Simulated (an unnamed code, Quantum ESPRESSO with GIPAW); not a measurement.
# Solid-state NMR of Rb2SiF6 by GIPAW

The task is to compute the NMR parameters of Rb2SiF6 site by site.

Method: DFT, PBEsol, plane-wave PAW (pslibrary 1.0.0 recipes), scalar-relativistic, GIPAW; a patched development version of the program, in Quantum ESPRESSO with GIPAW 8.0dev (patched build).

### 1. The starting structure

It takes space group Fm-3m (No. 225, cubic). The conventional cell has a = 8.353 Å, b = 8.353 Å, c = 8.353 Å, α = 90.00°, β = 90.00°, γ = 90.00°. Nearest to Rb lie 12 F at 2.98 Å. Nearest to Si lie 6 F at 1.71 Å. F has 1 Si at 1.71 Å and 4 Rb at 2.98 Å nearest. Farther neighbours and most contacts between anions are not listed.

The cell is a computed entry of the Materials Project; it need not be the form that is stable at ambient conditions.

This structure had its atoms relaxed beforehand (DFT, PBEsol, plane-wave PAW (pslibrary 1.0.0 recipes), Quantum ESPRESSO with GIPAW), starting from the database entry, since shieldings follow bond lengths closely.

### 2. The SCF step

GIPAW is a response on top of the ground state, so the wavefunctions come first. Their errors pass straight into the induced current, hence the tight threshold. No empty states are asked for: the response is solved without them. The mesh has a spacing of 0.44 Å⁻¹ at most. The PAW files were made with ld1.x from the pslibrary 1.0.0 recipes, with GIPAW reconstruction switched on (the recipe of F slightly mended, as the packaged one fails to give a sound file).

scf.in reads:

```
&control
  calculation = 'scf'
  prefix = 'x'
  outdir = './tmp/'
  pseudo_dir = './'
/
&system
  ibrav = 0
  nat = 9
  ntyp = 3
  ecutwfc = 55
  ecutrho = 330
  nbnd = 32
/
&electrons
  conv_thr = 1.0d-10
  mixing_beta = 0.7
  electron_maxstep = 100
/
ATOMIC_SPECIES
  Rb 85.468 Rb.pbesol-spn-kjpaw_psl.1.0.0-gipaw.UPF
  Si 28.085 Si.pbesol-n-kjpaw_psl.1.0.0-gipaw.UPF
  F 18.998 F.pbesol-n-kjpaw_psl.1.0.0-gipaw.UPF
CELL_PARAMETERS angstrom
  0.00000000 4.17664169 4.17664169
  4.17664169 0.00000000 4.17664169
  4.17664169 4.17664169 0.00000000
ATOMIC_POSITIONS crystal
  Rb 0.25000000 0.25000000 0.25000000
  Rb 0.75000000 0.75000000 0.75000000
  Si -0.00000000 -0.00000000 0.00000000
  F 0.79557058 0.20442942 0.20442942
  F 0.20442942 0.79557058 0.79557058
  F 0.20442942 0.79557058 0.20442942
  F 0.79557058 0.79557058 0.20442942
  F 0.20442942 0.20442942 0.79557058
  F 0.79557058 0.20442942 0.79557058
K_POINTS automatic
  3 3 3 0 0 0
```

Run with:

```
> mpirun -np 4 pw.x -nk 4 -in scf.in > scf.out
```

What it wrote:

```text
using ibrav=0 with symmetry is DISCOURAGED, use correct ibrav instead

     bravais-lattice index     =            0
     lattice parameter (alat)  =      11.1620  a.u.
     unit-cell volume          =     983.3503 (a.u.)^3
     number of atoms/cell      =            9
     number of atomic types    =            3
     number of electrons       =        64.00
     number of Kohn-Sham states=           32
     kinetic-energy cutoff     =      55.0000  Ry
     charge density cutoff     =     330.0000  Ry
     scf convergence threshold =      1.0E-10
     mixing beta               =       0.7000
     number of iterations used =            8  plain     mixing
     Exchange-correlation= SLA-PW-PSX-PSC
                           (   1   4  10   8   0   0   0)
[...]
Rb                9.00    85.46800     Rb( 1.00)
     Si                4.00    28.08500     Si( 1.00)
     F                 7.00    18.99800     F ( 1.00)

     48 Sym. Ops., with inversion, found
[...]
number of k points=     4
[...]
Dense  grid:    99293 G-vectors     FFT dimensions: (  72,  72,  72)

     Smooth grid:    54313 G-vectors     FFT dimensions: (  54,  54,  54)

     Check: negative core charge=   -0.000002

     Initial potential from superposition of free atoms

     starting charge      63.9553, renormalised to      64.0000
     Starting wfcs are   44 randomized atomic wfcs

     Self-consistent Calculation

     iteration #  1     ecut=    55.00 Ry     beta= 0.70
     Davidson diagonalization with overlap
     ethr =  1.00E-02,  avg # of iterations =  2.0

     total energy              =    -871.34040915 Ry
     estimated scf accuracy    <       0.80509154 Ry

     iteration #  2     ecut=    55.00 Ry     beta= 0.70
     Davidson diagonalization with overlap
     ethr =  1.26E-03,  avg # of iterations =  3.0

     total energy              =    -871.59973264 Ry
     estimated scf accuracy    <       0.62954971 Ry

     iteration #  3     ecut=    55.00 Ry     beta= 0.70
     Davidson diagonalization with overlap
     ethr =  9.84E-04,  avg # of iterations =  2.0

     total energy              =    -871.70936179 Ry
     estimated scf accuracy    <       0.00554032 Ry

[...]
total energy              =    -871.71328002 Ry
[...]
iteration #  9     ecut=    55.00 Ry     beta= 0.70
     Davidson diagonalization with overlap
     ethr =  2.61E-10,  avg # of iterations =  2.2

     total energy              =    -871.71328006 Ry
     estimated scf accuracy    <          2.1E-09 Ry

     iteration # 10     ecut=    55.00 Ry     beta= 0.70
     Davidson diagonalization with overlap
     ethr =  3.33E-12,  avg # of iterations =  2.8

     End of self-consistent calculation
     [one-electron energies left out]

!    total energy              =    -871.71328006 Ry
     total all-electron energy =    -13692.868057 Ry
     estimated scf accuracy    <          6.4E-11 Ry

     The total energy is the sum of the following terms:
     one-electron contribution =    -208.43131133 Ry
     hartree contribution      =     141.24333468 Ry
     xc contribution           =    -101.82467715 Ry
     ewald contribution        =    -246.98771591 Ry
     one-center paw contrib.   =    -455.71291035 Ry

     convergence has been achieved in  10 iterations
[...]
JOB DONE.
```

The job ended after 19 s (4 MPI ranks of Arm Neoverse V2, shared host; peak memory 0.81 GiB; 74 s of CPU time).

It converged in 10 cycles to an estimated accuracy of 6e-11 Ry, on 4 irreducible k-points.

### 3. Magnetic response

A uniform field breaks periodicity, so gipaw.x applies it as a wave of small q and takes the limit. It solves for the first-order states, builds the induced current and gets the field at each nucleus by Biot–Savart; the PAW spheres add what the smooth waves miss near the nuclei. pawproj makes the reconstruction use the PAW data sets' own projectors.

nmr.in reads:

```
&inputgipaw
  job = 'nmr'
  prefix = 'x'
  tmp_dir = './tmp/'
  restart_mode = 'from_scratch'
  verbosity = 'low'
  q_gipaw = 0.01
  spline_ps = .true.
  conv_threshold = 1.0d-11
  use_nmr_macroscopic_shape = .false.
  pawproj(1) = .true.
  pawproj(2) = .true.
  pawproj(3) = .true.
/
```

Run with:

```
> mpirun -np 4 gipaw.x -in nmr.in > nmr.out
```

What it wrote:

```text
[banner, memory and clock lines left out]
[a note of our patched build left out]

     Parallelizing q-star over 1 images

     IMPORTANT: XC functional enforced from input :
     Exchange-correlation= PBESOL
                           (   1   4  10   8   0   0   0)
     Any further DFT definition will be discarded
     Please, verify this is what you really want

     Check: negative core charge=   -0.000002
[...]
projs nearly linearly dependent: l=0  n1,n2= 1, 2  s=  0.99580793
[...]
alpha_pv=     44.5765 eV

     spline_ps is .false., expect some extrapolation errors

     q-space interpolation up to    66.00 Rydberg

     GIPAW job: nmr
     NMR macroscopic correction: no
[...]
Computing the magnetic susceptibility     isolve=0    ethr=  0.1000E-10
     Starting from scratch
     k-point #    1 of     4      pool #  1    cpu time:       1.4
[...]
End of magnetic susceptibility calculation

     f-sum rule (1st term):
           -58.3464         -0.0000         -0.0000
            -0.0000        -58.3464         -0.0000
            -0.0000         -0.0000        -58.3464

     f-sum rule (2nd term):
            -2.2966         -0.0000         -0.0000
            -0.0000         -2.2966         -0.0000
             0.0000         -0.0000         -2.2966

     f-sum rule (should be   -60.6255):
           -60.6430         -0.0000         -0.0000
            -0.0000        -60.6430         -0.0000
            -0.0000         -0.0000        -60.6430

[... susceptibilities left out ...]
     Contributions to the NMR chemical shifts: -------------------------------

     Macroscopic shape contribution in ppm:                    0.00
             0.0000          0.0000          0.0000
             0.0000          0.0000          0.0000
             0.0000          0.0000          0.0000

     Core contribution in ppm:

     Atom  1  Rb  pos: (  0.353553  0.353553  0.353553)  core sigma:        3326.77
     Atom  2  Rb  pos: (  1.060660  1.060660  1.060660)  core sigma:        3326.77
     Atom  3  Si  pos: (  0.000000  0.000000  0.000000)  core sigma:         836.91
     Atom  4  F   pos: (  0.289107  0.707107  0.707107)  core sigma:         305.83
     Atom  5  F   pos: (  1.125107  0.707107  0.707107)  core sigma:         305.83
     Atom  6  F   pos: (  0.707107  0.289107  0.707107)  core sigma:         305.83
     Atom  7  F   pos: (  0.707107  0.707107  1.125107)  core sigma:         305.83
     Atom  8  F   pos: (  0.707107  0.707107  0.289107)  core sigma:         305.83
     Atom  9  F   pos: (  0.707107  1.125107  0.707107)  core sigma:         305.83

     Bare contribution in ppm:

     Atom  1  Rb  pos: (  0.353553  0.353553  0.353553)  bare sigma:         111.36
[...]
Atom  2  Rb  pos: (  1.060660  1.060660  1.060660)  bare sigma:         111.36
[...]
Atom  3  Si  pos: (  0.000000  0.000000  0.000000)  bare sigma:         -26.06
[...]
Atom  4  F   pos: (  0.289107  0.707107  0.707107)  bare sigma:          84.76
[...]
Atom  5  F   pos: (  1.125107  0.707107  0.707107)  bare sigma:          84.76
[...]
Atom  6  F   pos: (  0.707107  0.289107  0.707107)  bare sigma:          84.76
[...]
Atom  7  F   pos: (  0.707107  0.707107  1.125107)  bare sigma:          84.76
[...]
Atom  8  F   pos: (  0.707107  0.707107  0.289107)  bare sigma:          84.76
[...]
Atom  9  F   pos: (  0.707107  1.125107  0.707107)  bare sigma:          84.76
[...]
Diamagnetic contribution in ppm:

     Atom  1  Rb  pos: (  0.353553  0.353553  0.353553)  dia sigma:         -15.98
[...]
Atom  2  Rb  pos: (  1.060660  1.060660  1.060660)  dia sigma:         -15.98
[...]
Atom  3  Si  pos: (  0.000000  0.000000  0.000000)  dia sigma:           1.62
[...]
Atom  4  F   pos: (  0.289107  0.707107  0.707107)  dia sigma:          43.24
[...]
Atom  5  F   pos: (  1.125107  0.707107  0.707107)  dia sigma:          43.24
[...]
Atom  6  F   pos: (  0.707107  0.289107  0.707107)  dia sigma:          43.24
[...]
Atom  7  F   pos: (  0.707107  0.707107  1.125107)  dia sigma:          43.24
[...]
Atom  8  F   pos: (  0.707107  0.707107  0.289107)  dia sigma:          43.24
[...]
Atom  9  F   pos: (  0.707107  1.125107  0.707107)  dia sigma:          43.24
[...]
Paramagnetic contribution in ppm:

     Atom  1  Rb  pos: (  0.353553  0.353553  0.353553)  para sigma:        -963.23
[...]
Atom  2  Rb  pos: (  1.060660  1.060660  1.060660)  para sigma:        -963.23
[...]
Atom  3  Si  pos: (  0.000000  0.000000  0.000000)  para sigma:        -320.16
[...]
Atom  4  F   pos: (  0.289107  0.707107  0.707107)  para sigma:         134.09
[...]
Atom  5  F   pos: (  1.125107  0.707107  0.707107)  para sigma:         134.09
[...]
Atom  6  F   pos: (  0.707107  0.289107  0.707107)  para sigma:         134.09
[...]
Atom  7  F   pos: (  0.707107  0.707107  1.125107)  para sigma:         134.09
[...]
Atom  8  F   pos: (  0.707107  0.707107  0.289107)  para sigma:         134.09
[...]
Atom  9  F   pos: (  0.707107  1.125107  0.707107)  para sigma:         134.09
[...]
Paramagnetic US occ-occ contribution in ppm:

     Atom  1  Rb  pos: (  0.353553  0.353553  0.353553)  para_oo sigma:          -2.42
[...]
Atom  2  Rb  pos: (  1.060660  1.060660  1.060660)  para_oo sigma:          -2.42
[...]
Atom  3  Si  pos: (  0.000000  0.000000  0.000000)  para_oo sigma:          -2.42
[...]
Atom  4  F   pos: (  0.289107  0.707107  0.707107)  para_oo sigma:          -1.74
[...]
Atom  5  F   pos: (  1.125107  0.707107  0.707107)  para_oo sigma:          -1.74
[...]
Atom  6  F   pos: (  0.707107  0.289107  0.707107)  para_oo sigma:          -1.74
[...]
Atom  7  F   pos: (  0.707107  0.707107  1.125107)  para_oo sigma:          -1.74
[...]
Atom  8  F   pos: (  0.707107  0.707107  0.289107)  para_oo sigma:          -1.74
[...]
Atom  9  F   pos: (  0.707107  1.125107  0.707107)  para_oo sigma:          -1.74
[...]
Paramagnetic US L_R Q_R contribution in ppm:

     Atom  1  Rb  pos: (  0.353553  0.353553  0.353553)  para_lq sigma:         717.79
[...]
Atom  2  Rb  pos: (  1.060660  1.060660  1.060660)  para_lq sigma:         717.79
[...]
Atom  3  Si  pos: (  0.000000  0.000000  0.000000)  para_lq sigma:          -7.78
[...]
Atom  4  F   pos: (  0.289107  0.707107  0.707107)  para_lq sigma:        -304.57
[...]
Atom  5  F   pos: (  1.125107  0.707107  0.707107)  para_lq sigma:        -304.57
[...]
Atom  6  F   pos: (  0.707107  0.289107  0.707107)  para_lq sigma:        -304.57
[...]
Atom  7  F   pos: (  0.707107  0.707107  1.125107)  para_lq sigma:        -304.57
[...]
Atom  8  F   pos: (  0.707107  0.707107  0.289107)  para_lq sigma:        -304.57
[...]
Atom  9  F   pos: (  0.707107  1.125107  0.707107)  para_lq sigma:        -304.57
[...]
Total NMR chemical shifts in ppm: ---------------------------------------
     (adopting the Simpson convention for anisotropy and asymmetry)-----------

     Atom  1  Rb  pos: (  0.353553  0.353553  0.353553)  Total sigma:        3174.29
          3174.2913         -0.0000         -0.0000
            -0.0000       3174.2913          0.0000
            -0.0000          0.0000       3174.2913

     Rb      1    anisotropy:      0.00    eta:    0.0000
[...]
Atom  2  Rb  pos: (  1.060660  1.060660  1.060660)  Total sigma:        3174.29
[... its tensor is left out ...]
     Atom  3  Si  pos: (  0.000000  0.000000  0.000000)  Total sigma:         482.10
           482.0965         -0.0000         -0.0000
            -0.0000        482.0965         -0.0000
            -0.0000         -0.0000        482.0965

     Si      3    anisotropy:     -0.00    eta:    0.0000
[...]
Atom  4  F   pos: (  0.289107  0.707107  0.707107)  Total sigma:         261.60
           302.4619         -0.0000         -0.0000
            -0.0000        241.1759          0.0000
            -0.0000          0.0000        241.1759

     F       4    anisotropy:     61.29    eta:    0.0000
[...]
Atom  5  F   pos: (  1.125107  0.707107  0.707107)  Total sigma:         261.60
[... its tensor is left out ...]
     Atom  6  F   pos: (  0.707107  0.289107  0.707107)  Total sigma:         261.60
[... its tensor is left out ...]
     Atom  7  F   pos: (  0.707107  0.707107  1.125107)  Total sigma:         261.60
[... its tensor is left out ...]
     Atom  8  F   pos: (  0.707107  0.707107  0.289107)  Total sigma:         261.60
[... its tensor is left out ...]
     Atom  9  F   pos: (  0.707107  1.125107  0.707107)  Total sigma:         261.60
[... its tensor is left out ...]
```

Run time: 2 min. Hardware: 4 MPI ranks; peak memory 0.53 GiB.

The f-sum rule is met to 0.017 of 60.6 (0.03 %). Converged shieldings require that this miss be small, but a small miss does not prove them.

From the symmetric part of each tensor, with principal values σ11 ≤ σ22 ≤ σ33: σ_iso is their mean, the span is σ33 − σ11 and the skew 3(σ_iso − σ22)/span. (gipaw.x prints an anisotropy in another convention.)

```csv
site,atom no.,atoms in cell,σ_iso (ppm),span (ppm),skew
Rb,1,2,3174,0,-
Si,3,1,482.1,0.0,-
F,4,6,261.6,61.3,1.00
```

The macroscopic shape term is switched off. For a spherical sample the valence susceptibility of this run would add about 8 ppm to every site, a rough estimate, since the susceptibility converges slowly and lacks part of the PAW terms. Differences within the crystal don't depend on it, but shieldings of different compounds can't be compared to better than a few ppm without it.

Rb and Si sit on cubic site symmetry, where the tensor must be isotropic. An axis of order three or more runs through F, so two principal values coincide and the skew is ±1. In this run the largest span is that of F (site symmetry 4mm), with principal values 241.2, 241.2 and 302.5 ppm. On F the most shielded direction lies along its short bond to Si: a field along the bond can't mix the bonding orbital with those across it, so the paramagnetic term is smallest there.

How the isotropic values are made up (ppm). The core part is that of the free atom's core; bare is the current of the smooth valence states; the last two are what the PAW spheres add to the diamagnetic and the paramagnetic current:

```csv
site,core,bare,"reconstruction, dia","reconstruction, para"
Rb,3326.8,111.4,-16.0,-247.9
Si,836.9,-26.1,1.6,-330.4
F,305.8,84.8,43.2,-172.2
```

The quadrupolar nuclei (87Rb) sit on sites where the field gradient vanishes by symmetry, so they have no quadrupolar coupling.

### 4. Sites, surroundings and shifts

Covalently bonded atoms count as neighbours within 1.18 times the sum of their radii. Otherwise a cation's neighbours lie within 1.2 times its shortest bond (1.3 for large cations, each anion's radius taken off where they differ), and an anion's are the cations that count it.

```csv
site,atom no.,atoms in cell,surroundings,bonds (Å),σ_iso (ppm)
Rb,1,2,RbF12,2.978,3174
Si,3,1,SiF6,1.708,482.1
F,4,6,bound to SiRb4,1.71 to 2.98,261.6
```

### 5. Cost against result

Each row names what was changed: another mesh tests the sampling of the zone; another functional shows how far the paramagnetic term hangs on the exchange-correlation form.

Changes of σ_iso (ppm) against the run above (PBEsol, cutoffs 55 and 330 Ry, mesh 3×3×3, 9.3 min). Times are CPU times of pw.x and gipaw.x together, on 4 MPI ranks of Arm Neoverse V2, shared host; on a shared host they are rough.

```csv
run,CPU time,f-sum miss,Rb,Si,F
mesh 4×4×4,17 min,0.016,+0.5,+0.0,+0.2
LDA,8.9 min,0.018,-25.0,-11.9,-9.7
```

The largest move is -25.0 ppm, on Rb, from LDA.

### 6. What goes wrong with a poor setting

One more run, with a slip of the kind that is easily made.

Changes to nmr.in since step 3:

```diff
@@ -1,3 +1,3 @@
 &inputgipaw
-  job = 'nmr'
+  job = 'magres'
   prefix = 'x'
```

What it wrote:

```text
[banner, memory and clock lines left out]
[a note of our patched build left out]

     Parallelizing q-star over 1 images

     IMPORTANT: XC functional enforced from input :
     Exchange-correlation= PBESOL
                           (   1   4  10   8   0   0   0)
     Any further DFT definition will be discarded
     Please, verify this is what you really want

     Check: negative core charge=   -0.000002
[...]
projs nearly linearly dependent: l=0  n1,n2= 1, 2  s=  0.99580793
[...]
alpha_pv=     44.5765 eV

     spline_ps is .false., expect some extrapolation errors

     q-space interpolation up to    66.00 Rydberg

     GIPAW job: magres

     Error in routine gipaw_main:
     wrong or undefined job in input

     stopping ...
```

Elapsed: 1.9 s, on 4 MPI ranks; peak memory 0.52 GiB.

The program stopped with an error: Error in routine gipaw_main: wrong or undefined job in input. The fault: an unknown job. 

### 7. Summary of results

```
29Si shielding without shape term : 482.1 ppm
19F shielding without shape term  : 261.6 ppm
87Rb shielding without shape term : 3174 ppm
```

What this shows: 29Si has one site (SiF6), with isotropic shielding 482.1 ppm (shape term left out). A shift needs a reference, δ = σ_ref − σ, fixed on measured compounds; for 29Si of this kind at this level too few were at hand, or they scattered too widely about a line, so none is given. Going to mesh 4×4×4 changes no isotropic shielding by more than 0.53 ppm, so the main run is converged in that respect. A higher cutoff was not carried through on these files. The largest change with the functional is 25.0 ppm in absolute shielding; part of that drops out once each functional has its own reference line. The scalar-relativistic files are used with non-relativistic response operators, which weighs most on the heavy atoms' own shieldings. Groups such as SiF6 often reorient fast at room temperature, which averages anisotropies and couplings that this rigid-lattice calculation keeps whole. This build of gipaw.x prints that it is not audited and that its numbers are no references by themselves. It also reports spline_ps as false although the input sets it; why was not traced. The field gradients use PAW files made for PBE.

[Banner, clock, file and message-heading lines were taken out of the pw.x and gipaw.x logs.]

[Logs are printed without paths, hosts, clocks, repeated set-up lines and the standing remarks that a program may print on its own settings, such as how far it seeks lower states.]

[Hosts, paths, dates, database ids (printed as entryN), source tags and the programs' standing remarks are cut or masked in the printed files.]

[Where no reference line passes its bar on scatter, no shift is given, so a measured shift of this compound may stand uncompared.]
